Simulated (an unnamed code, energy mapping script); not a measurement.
# CrSBr: J from the energies of magnetic orders

Wanted: the magnetic order of CrSBr, its couplings and an estimate of its ordering temperature, by PBE+U with a computed U.

Method: PBE with U on Cr d by linear response, ortho-atomic projectors; plane waves, U on orthogonalised atomic orbitals unless named otherwise, collinear spin, no spin–orbit coupling, in the unnamed code.

Most raw output is cut from this account.

## Step 1: Set-up

Symmetry: Pmmn, No. 59, orthorhombic system. The conventional cell has a = 3.540 Å, b = 4.755 Å, c = 8.394 Å, α = 90.00°, β = 90.00°, γ = 90.00°. Cr has 4 S at 2.39 to 2.42 Å and 2 Br at 2.51 Å nearest. S has 4 Cr at 2.39 to 2.42 Å nearest. Nearest to Br lie 2 Cr at 2.51 Å. Farther neighbours and most contacts between anions are not listed.

Structure file:

```cif
data_structure
_symmetry_space_group_name_H-M 'P 1'
_symmetry_Int_Tables_number 1
_cell_length_a 3.5405
_cell_length_b 4.7555
_cell_length_c 8.3940
_cell_angle_alpha 90.000
_cell_angle_beta 90.000
_cell_angle_gamma 90.000
_cell_volume 141.33
loop_
_atom_site_label
_atom_site_type_symbol
_atom_site_fract_x
_atom_site_fract_y
_atom_site_fract_z
_atom_site_occupancy
Cr1 Cr 0.50000 0.00000 0.87874 1
Cr2 Cr 0.00000 0.50000 0.12126 1
S3 S 0.50000 0.50000 0.92950 1
S4 S 0.00000 0.00000 0.07050 1
Br5 Br 0.00000 0.00000 0.66596 1
Br6 Br 0.50000 0.50000 0.33404 1
```

The cell comes from a database of computed structures, and need not be the one that the compound takes in experiment.

With a computed U no number in the result is fitted to experiment, though U carries the errors of its own one-shot run.

## Step 2: Computing U

A small shift of the shell's potential moves charge, once with all else frozen (χ₀) and once with the crystal screening it (χ); U is the difference of their inverses, taken as matrices. The response is summed over a mesh of wavevectors, so that a shifted site feels less of its own images.

Input file input.yaml:

```yaml
crystal:
  lattice:
    - [0.0, 4.75547185, 0.0]
    - [7.08091228, 0.0, 0.0]
    - [-3.54045614, 0.0, -8.39404235]
  atoms:
    - { symbol: Cr, position: [0.0, 0.8106283, 0.1212566], spin: 3.0 }
    - { symbol: Cr, position: [0.0, 0.3106283, 0.1212566], spin: -3.0 }
    - { symbol: Cr, position: [0.5, 0.9393717, 0.8787434], spin: 3.0 }
    - { symbol: Cr, position: [0.5, 0.4393717, 0.8787434], spin: -3.0 }
    - { symbol: S, position: [0.5, 0.785249285, 0.07049857] }
    - { symbol: S, position: [0.5, 0.285249285, 0.07049857] }
    - { symbol: S, position: [0.0, 0.964750715, 0.92950143] }
    - { symbol: S, position: [0.0, 0.464750715, 0.92950143] }
    - { symbol: Br, position: [0.0, 0.66702107, 0.33404214] }
    - { symbol: Br, position: [0.0, 0.16702107, 0.33404214] }
    - { symbol: Br, position: [0.5, 0.08297893, 0.66595786] }
    - { symbol: Br, position: [0.5, 0.58297893, 0.66595786] }
magnetization:
  spin_polarized: true
kpoints:
  mp_grid: { grid: [4, 4, 4] }
hamiltonian:
  xc: pbe
  hubbard:
    sites: [{ species: Cr, l: d, u_eff: linear-response }]
    projectors: ortho-atomic
    lr: { qmesh: [2, 1, 1], qmesh_shift: [0.5, 0.5, 0.5] }
scf:
  occupations: { method: fermi_dirac, width: 0.05 }
output:
  eigenvalues: true
```

Started as:

```console
> dft run input.yaml --threads 4 --pin off --max-ram 14336MiB --backend cpu --events-out ev --progress --plain --runs-dir out
```

Elapsed: 3.7 min, on 4 threads of Arm Neoverse V1, shared host; peak memory 3.4 GiB.

Bare and screened response, and U:

| site | electrons | χ₀ (1/eV) | χ (1/eV) | U (eV) |
| --- | --- | --- | --- | --- |
| Cr1 and 1 alike | 4.775 | -0.5088 | -0.1679 | 3.99 |
| Cr2 and 1 alike | 4.775 | -0.5088 | -0.1679 | 3.99 |

For Cr1 the on-site elements alone give 1/χ₀ − 1/χ = 3.99 eV, the inverses of the full matrices 3.99 eV, and the program reports 3.99 eV. The state, moments and gap printed next belong to the closing SCF at this U.

The mean over each element's sites is typed into the runs below, where the first set of runs used U = 3.5 eV on Cr d, ortho-atomic projectors.

## Step 3: One set of occupation matrices for all orders

A corrected shell can settle in several orbital fillings. One parallel run, with an occupation width a fifth wider than the orders use, therefore is to supply the occupation matrices. All orders start from them.

Input file input.yaml:

```yaml
crystal:
  lattice:
    - [3.54045614, 0.0, 0.0]
    - [0.0, 4.75547185, 0.0]
    - [0.0, 0.0, 8.39404235]
  atoms:
    - { symbol: Cr, position: [0.5, 0.0, 0.8787434], spin: 3.0 }
    - { symbol: Cr, position: [0.0, 0.5, 0.1212566], spin: 3.0 }
    - { symbol: S, position: [0.5, 0.5, 0.92950143] }
    - { symbol: S, position: [0.0, 0.0, 0.07049857] }
    - { symbol: Br, position: [0.0, 0.0, 0.66595786] }
    - { symbol: Br, position: [0.5, 0.5, 0.33404214] }
magnetization:
  spin_polarized: true
kpoints:
  mp_grid: { grid: [7, 6, 3] }
hamiltonian:
  xc: pbe
  hubbard:
    sites: [{ species: Cr, l: d, u_eff: 3.99 }]
    projectors: ortho-atomic
scf:
  occupations: { method: fermi_dirac, width: 0.06 }
output:
  eigenvalues: true
```

Elapsed: 12 s, on 4 threads; peak memory 0.64 GiB.

Numbers from this step:

* final state: ferromagnetic
* electrons in the corrected shells: 4.663, 4.663 e
* largest moment: 2.978 μB

## Step 4: Parallel start in cell A (12 atoms)

Each cell gets its own parallel run on the same mesh, so that most of the mesh error cancels in the differences.

Input file input.yaml:

```yaml
crystal:
  lattice:
    - [0.0, 4.75547185, 0.0]
    - [7.08091228, 0.0, 0.0]
    - [-3.54045614, 0.0, -8.39404235]
  atoms:
    - { symbol: Cr, position: [0.0, 0.8106283, 0.1212566], spin: 3.0 }
    - { symbol: Cr, position: [0.0, 0.3106283, 0.1212566], spin: 3.0 }
    - { symbol: Cr, position: [0.5, 0.9393717, 0.8787434], spin: 3.0 }
    - { symbol: Cr, position: [0.5, 0.4393717, 0.8787434], spin: 3.0 }
    - { symbol: S, position: [0.5, 0.785249285, 0.07049857] }
    - { symbol: S, position: [0.5, 0.285249285, 0.07049857] }
    - { symbol: S, position: [0.0, 0.964750715, 0.92950143] }
    - { symbol: S, position: [0.0, 0.464750715, 0.92950143] }
    - { symbol: Br, position: [0.0, 0.66702107, 0.33404214] }
    - { symbol: Br, position: [0.0, 0.16702107, 0.33404214] }
    - { symbol: Br, position: [0.5, 0.08297893, 0.66595786] }
    - { symbol: Br, position: [0.5, 0.58297893, 0.66595786] }
magnetization:
  spin_polarized: true
kpoints:
  mp_grid: { grid: [6, 4, 4] }
hamiltonian:
  xc: pbe
  hubbard:
    sites:
      - { species: Cr, l: d, u_eff: 3.99 }
      - { site: 0, l: d, u_eff: 3.99, starting_ns: [{ spin: up, occupation_matrix: cr1_major }, { spin: down, occupation_matrix: cr1_minor }] }
      - { site: 1, l: d, u_eff: 3.99, starting_ns: [{ spin: up, occupation_matrix: cr1_major }, { spin: down, occupation_matrix: cr1_minor }] }
      - { site: 2, l: d, u_eff: 3.99, starting_ns: [{ spin: up, occupation_matrix: cr2_major }, { spin: down, occupation_matrix: cr2_minor }] }
      - { site: 3, l: d, u_eff: 3.99, starting_ns: [{ spin: up, occupation_matrix: cr2_major }, { spin: down, occupation_matrix: cr2_minor }] }
    projectors: ortho-atomic
    occupation_matrices:
      cr1_major:
        matrix:
          - [0.865, 0.0, 0.0, -0.211, 0.0]
          - [0.0, 0.546, 0.0, 0.0, 0.0]
          - [0.0, 0.0, 0.982, 0.0, 0.0]
          - [-0.211, 0.0, 0.0, 0.628, 0.0]
          - [0.0, 0.0, 0.0, 0.0, 0.988]
      cr1_minor:
        matrix:
          - [0.098, 0.0, 0.0, 0.075, 0.0]
          - [0.0, 0.246, 0.0, 0.0, 0.0]
          - [0.0, 0.0, 0.057, 0.0, 0.0]
          - [0.075, 0.0, 0.0, 0.195, 0.0]
          - [0.0, 0.0, 0.0, 0.0, 0.057]
      cr2_major:
        matrix:
          - [0.865, 0.0, 0.0, -0.211, 0.0]
          - [0.0, 0.546, 0.0, 0.0, 0.0]
          - [0.0, 0.0, 0.982, 0.0, 0.0]
          - [-0.211, 0.0, 0.0, 0.628, 0.0]
          - [0.0, 0.0, 0.0, 0.0, 0.988]
      cr2_minor:
        matrix:
          - [0.098, 0.0, 0.0, 0.075, 0.0]
          - [0.0, 0.246, 0.0, 0.0, 0.0]
          - [0.0, 0.0, 0.057, 0.0, 0.0]
          - [0.075, 0.0, 0.0, 0.195, 0.0]
          - [0.0, 0.0, 0.0, 0.0, 0.057]
scf:
  occupations: { method: fermi_dirac, width: 0.05 }
output:
  eigenvalues: true
```

The job ended after 41 s (4 threads; peak memory 1.5 GiB; 2.6 min of CPU time).

Spin moment in the sphere by atom:

| atom | spin moment in the sphere (μB) |
| --- | --- |
| Cr1 | 2.98 |
| Cr2 | 2.98 |
| Cr3 | 2.98 |
| Cr4 | 2.98 |
| S5 | -0.24 |
| S6 | -0.24 |
| S7 | -0.24 |
| S8 | -0.24 |
| Br9 | -0.08 |
| Br10 | -0.08 |
| Br11 | -0.08 |
| Br12 | -0.08 |

The run ends ferromagnetic.

## Step 5: Order 2: compensated +−+−, cell A of 12 atoms

This order reverses 2 of the 2 neighbours at 3.54 Å, 2 of the 4 neighbours at 3.60 Å and 0 of the 2 neighbours at 4.75 Å, counted for an average magnetic atom.

input.yaml: that of step 4 with these lines changed.

```diff
@@ -7,5 +7,5 @@
     - { symbol: Cr, position: [0.0, 0.8106283, 0.1212566], spin: 3.0 }
-    - { symbol: Cr, position: [0.0, 0.3106283, 0.1212566], spin: 3.0 }
+    - { symbol: Cr, position: [0.0, 0.3106283, 0.1212566], spin: -3.0 }
     - { symbol: Cr, position: [0.5, 0.9393717, 0.8787434], spin: 3.0 }
-    - { symbol: Cr, position: [0.5, 0.4393717, 0.8787434], spin: 3.0 }
+    - { symbol: Cr, position: [0.5, 0.4393717, 0.8787434], spin: -3.0 }
     - { symbol: S, position: [0.5, 0.785249285, 0.07049857] }
@@ -28,5 +28,5 @@
       - { site: 0, l: d, u_eff: 3.99, starting_ns: [{ spin: up, occupation_matrix: cr1_major }, { spin: down, occupation_matrix: cr1_minor }] }
-      - { site: 1, l: d, u_eff: 3.99, starting_ns: [{ spin: up, occupation_matrix: cr1_major }, { spin: down, occupation_matrix: cr1_minor }] }
+      - { site: 1, l: d, u_eff: 3.99, starting_ns: [{ spin: up, occupation_matrix: cr1_minor }, { spin: down, occupation_matrix: cr1_major }] }
       - { site: 2, l: d, u_eff: 3.99, starting_ns: [{ spin: up, occupation_matrix: cr2_major }, { spin: down, occupation_matrix: cr2_minor }] }
-      - { site: 3, l: d, u_eff: 3.99, starting_ns: [{ spin: up, occupation_matrix: cr2_major }, { spin: down, occupation_matrix: cr2_minor }] }
+      - { site: 3, l: d, u_eff: 3.99, starting_ns: [{ spin: up, occupation_matrix: cr2_minor }, { spin: down, occupation_matrix: cr2_major }] }
     projectors: ortho-atomic
```

It took 39 s on 4 threads; peak memory 1.8 GiB.

Spin moment in the sphere by atom:

| atom | spin moment in the sphere (μB) |
| --- | --- |
| Cr1 | 2.91 |
| Cr2 | -2.91 |
| Cr3 | 2.91 |
| Cr4 | -2.91 |
| S5 | -0.09 |
| S6 | 0.09 |
| S7 | -0.09 |
| S8 | 0.09 |
| Br9 | 0.00 |
| Br10 | 0.00 |
| Br11 | 0.00 |
| Br12 | 0.00 |

The run ends antiferromagnetic, 61.40 meV a magnetic atom above the parallel order of its cell.

## Step 6: Run 3 (uncompensated +++−; cell A, 12 atoms)

This order reverses 1 of the 2 neighbours at 3.54 Å, 2 of the 4 neighbours at 3.60 Å and 0 of the 2 neighbours at 4.75 Å, counted for an average magnetic atom.

input.yaml: that of step 5 with these lines changed.

```diff
@@ -7,3 +7,3 @@
     - { symbol: Cr, position: [0.0, 0.8106283, 0.1212566], spin: 3.0 }
-    - { symbol: Cr, position: [0.0, 0.3106283, 0.1212566], spin: -3.0 }
+    - { symbol: Cr, position: [0.0, 0.3106283, 0.1212566], spin: 3.0 }
     - { symbol: Cr, position: [0.5, 0.9393717, 0.8787434], spin: 3.0 }
@@ -28,3 +28,3 @@
       - { site: 0, l: d, u_eff: 3.99, starting_ns: [{ spin: up, occupation_matrix: cr1_major }, { spin: down, occupation_matrix: cr1_minor }] }
-      - { site: 1, l: d, u_eff: 3.99, starting_ns: [{ spin: up, occupation_matrix: cr1_minor }, { spin: down, occupation_matrix: cr1_major }] }
+      - { site: 1, l: d, u_eff: 3.99, starting_ns: [{ spin: up, occupation_matrix: cr1_major }, { spin: down, occupation_matrix: cr1_minor }] }
       - { site: 2, l: d, u_eff: 3.99, starting_ns: [{ spin: up, occupation_matrix: cr2_major }, { spin: down, occupation_matrix: cr2_minor }] }
```

Wall time 61 s (4 threads); peak memory 1.3 GiB; 4 min of CPU time.

The run ends ferrimagnetic, 46.28 meV a magnetic atom above the parallel order of its cell.

## Step 7: Order 4: parallel, cell B of 6 atoms

A new cell needs its own zero of energy.

Input file input.yaml:

```yaml
crystal:
  lattice:
    - [3.54045614, 0.0, 0.0]
    - [0.0, 4.75547185, 0.0]
    - [0.0, 0.0, 8.39404235]
  atoms:
    - { symbol: Cr, position: [0.5, 0.0, 0.8787434], spin: 3.0 }
    - { symbol: Cr, position: [0.0, 0.5, 0.1212566], spin: 3.0 }
    - { symbol: S, position: [0.5, 0.5, 0.92950143] }
    - { symbol: S, position: [0.0, 0.0, 0.07049857] }
    - { symbol: Br, position: [0.0, 0.0, 0.66595786] }
    - { symbol: Br, position: [0.5, 0.5, 0.33404214] }
magnetization:
  spin_polarized: true
kpoints:
  mp_grid: { grid: [7, 6, 3] }
hamiltonian:
  xc: pbe
  hubbard:
    sites:
      - { species: Cr, l: d, u_eff: 3.99 }
      - { site: 0, l: d, u_eff: 3.99, starting_ns: [{ spin: up, occupation_matrix: cr1_major }, { spin: down, occupation_matrix: cr1_minor }] }
      - { site: 1, l: d, u_eff: 3.99, starting_ns: [{ spin: up, occupation_matrix: cr2_major }, { spin: down, occupation_matrix: cr2_minor }] }
    projectors: ortho-atomic
    occupation_matrices:
      cr1_major:
        matrix:
          - [0.865, 0.0, 0.0, -0.211, 0.0]
          - [0.0, 0.546, 0.0, 0.0, 0.0]
          - [0.0, 0.0, 0.982, 0.0, 0.0]
          - [-0.211, 0.0, 0.0, 0.628, 0.0]
          - [0.0, 0.0, 0.0, 0.0, 0.988]
      cr1_minor:
        matrix:
          - [0.098, 0.0, 0.0, 0.075, 0.0]
          - [0.0, 0.246, 0.0, 0.0, 0.0]
          - [0.0, 0.0, 0.057, 0.0, 0.0]
          - [0.075, 0.0, 0.0, 0.195, 0.0]
          - [0.0, 0.0, 0.0, 0.0, 0.057]
      cr2_major:
        matrix:
          - [0.865, 0.0, 0.0, -0.211, 0.0]
          - [0.0, 0.546, 0.0, 0.0, 0.0]
          - [0.0, 0.0, 0.982, 0.0, 0.0]
          - [-0.211, 0.0, 0.0, 0.628, 0.0]
          - [0.0, 0.0, 0.0, 0.0, 0.988]
      cr2_minor:
        matrix:
          - [0.098, 0.0, 0.0, 0.075, 0.0]
          - [0.0, 0.246, 0.0, 0.0, 0.0]
          - [0.0, 0.0, 0.057, 0.0, 0.0]
          - [0.075, 0.0, 0.0, 0.195, 0.0]
          - [0.0, 0.0, 0.0, 0.0, 0.057]
scf:
  occupations: { method: fermi_dirac, width: 0.05 }
output:
  eigenvalues: true
```

Wall time 11 s (4 threads); peak memory 0.65 GiB; 42 s of CPU time.

The run ends ferromagnetic. For each magnetic atom its energy differs from the parallel run of the first cell by 0.11 meV, an error that one common reference would have brought in.

## Step 8: Order 5: compensated +−, cell B of 6 atoms

This order reverses 0 of the 2 neighbours at 3.54 Å, 4 of the 4 neighbours at 3.60 Å and 0 of the 2 neighbours at 4.75 Å, counted for an average magnetic atom.

input.yaml: that of step 7 with these lines changed.

```diff
@@ -7,3 +7,3 @@
     - { symbol: Cr, position: [0.5, 0.0, 0.8787434], spin: 3.0 }
-    - { symbol: Cr, position: [0.0, 0.5, 0.1212566], spin: 3.0 }
+    - { symbol: Cr, position: [0.0, 0.5, 0.1212566], spin: -3.0 }
     - { symbol: S, position: [0.5, 0.5, 0.92950143] }
@@ -22,3 +22,3 @@
       - { site: 0, l: d, u_eff: 3.99, starting_ns: [{ spin: up, occupation_matrix: cr1_major }, { spin: down, occupation_matrix: cr1_minor }] }
-      - { site: 1, l: d, u_eff: 3.99, starting_ns: [{ spin: up, occupation_matrix: cr2_major }, { spin: down, occupation_matrix: cr2_minor }] }
+      - { site: 1, l: d, u_eff: 3.99, starting_ns: [{ spin: up, occupation_matrix: cr2_minor }, { spin: down, occupation_matrix: cr2_major }] }
     projectors: ortho-atomic
```

Elapsed: 23 s, on 4 threads; peak memory 0.6 GiB.

The run ends antiferromagnetic, 62.56 meV a magnetic atom above the parallel order of its cell.

## Step 9: Order 6: parallel, cell C of 12 atoms

Input file input.yaml:

```yaml
crystal:
  lattice:
    - [-3.54045614, 0.0, 0.0]
    - [0.0, -9.5109437, 0.0]
    - [0.0, 4.75547185, 8.39404235]
  atoms:
    - { symbol: Cr, position: [0.5, 0.9393717, 0.8787434], spin: 3.0 }
    - { symbol: Cr, position: [0.5, 0.4393717, 0.8787434], spin: 3.0 }
    - { symbol: Cr, position: [0.0, 0.3106283, 0.1212566], spin: 3.0 }
    - { symbol: Cr, position: [0.0, 0.8106283, 0.1212566], spin: 3.0 }
    - { symbol: S, position: [0.5, 0.714750715, 0.92950143] }
    - { symbol: S, position: [0.5, 0.214750715, 0.92950143] }
    - { symbol: S, position: [0.0, 0.535249285, 0.07049857] }
    - { symbol: S, position: [0.0, 0.035249285, 0.07049857] }
    - { symbol: Br, position: [0.0, 0.83297893, 0.66595786] }
    - { symbol: Br, position: [0.0, 0.33297893, 0.66595786] }
    - { symbol: Br, position: [0.5, 0.41702107, 0.33404214] }
    - { symbol: Br, position: [0.5, 0.91702107, 0.33404214] }
magnetization:
  spin_polarized: true
kpoints:
  mp_grid: { grid: [7, 3, 3] }
hamiltonian:
  xc: pbe
  hubbard:
    sites:
      - { species: Cr, l: d, u_eff: 3.99 }
      - { site: 0, l: d, u_eff: 3.99, starting_ns: [{ spin: up, occupation_matrix: cr1_major }, { spin: down, occupation_matrix: cr1_minor }] }
      - { site: 1, l: d, u_eff: 3.99, starting_ns: [{ spin: up, occupation_matrix: cr1_major }, { spin: down, occupation_matrix: cr1_minor }] }
      - { site: 2, l: d, u_eff: 3.99, starting_ns: [{ spin: up, occupation_matrix: cr2_major }, { spin: down, occupation_matrix: cr2_minor }] }
      - { site: 3, l: d, u_eff: 3.99, starting_ns: [{ spin: up, occupation_matrix: cr2_major }, { spin: down, occupation_matrix: cr2_minor }] }
    projectors: ortho-atomic
    occupation_matrices:
      cr1_major:
        matrix:
          - [0.865, 0.0, 0.0, -0.211, 0.0]
          - [0.0, 0.546, 0.0, 0.0, 0.0]
          - [0.0, 0.0, 0.982, 0.0, 0.0]
          - [-0.211, 0.0, 0.0, 0.628, 0.0]
          - [0.0, 0.0, 0.0, 0.0, 0.988]
      cr1_minor:
        matrix:
          - [0.098, 0.0, 0.0, 0.075, 0.0]
          - [0.0, 0.246, 0.0, 0.0, 0.0]
          - [0.0, 0.0, 0.057, 0.0, 0.0]
          - [0.075, 0.0, 0.0, 0.195, 0.0]
          - [0.0, 0.0, 0.0, 0.0, 0.057]
      cr2_major:
        matrix:
          - [0.865, 0.0, 0.0, -0.211, 0.0]
          - [0.0, 0.546, 0.0, 0.0, 0.0]
          - [0.0, 0.0, 0.982, 0.0, 0.0]
          - [-0.211, 0.0, 0.0, 0.628, 0.0]
          - [0.0, 0.0, 0.0, 0.0, 0.988]
      cr2_minor:
        matrix:
          - [0.098, 0.0, 0.0, 0.075, 0.0]
          - [0.0, 0.246, 0.0, 0.0, 0.0]
          - [0.0, 0.0, 0.057, 0.0, 0.0]
          - [0.075, 0.0, 0.0, 0.195, 0.0]
          - [0.0, 0.0, 0.0, 0.0, 0.057]
scf:
  occupations: { method: fermi_dirac, width: 0.05 }
output:
  eigenvalues: true
```

Wall time 25 s (4 threads); peak memory 1.2 GiB; 97 s of CPU time.

The run ends ferromagnetic. For each magnetic atom its energy differs from the parallel run of the first cell by 0.11 meV, an error that one common reference would have brought in.

(Part 1 of 2 ends here.)

[Logs and program files are shortened in this print: banners, set-up blocks, solver, clock and traceback lines can be left out without a mark of their own.]

[Logs are printed without paths, hosts, clocks, repeated set-up lines and the standing remarks that a program may print on its own settings, such as how far it seeks lower states.]

[Hosts, paths, dates, database ids (printed as entryN), source tags and the programs' standing remarks are cut or masked in the printed files.]

[Where a cell is said to come from a database of computed structures, the database is the Materials Project.]
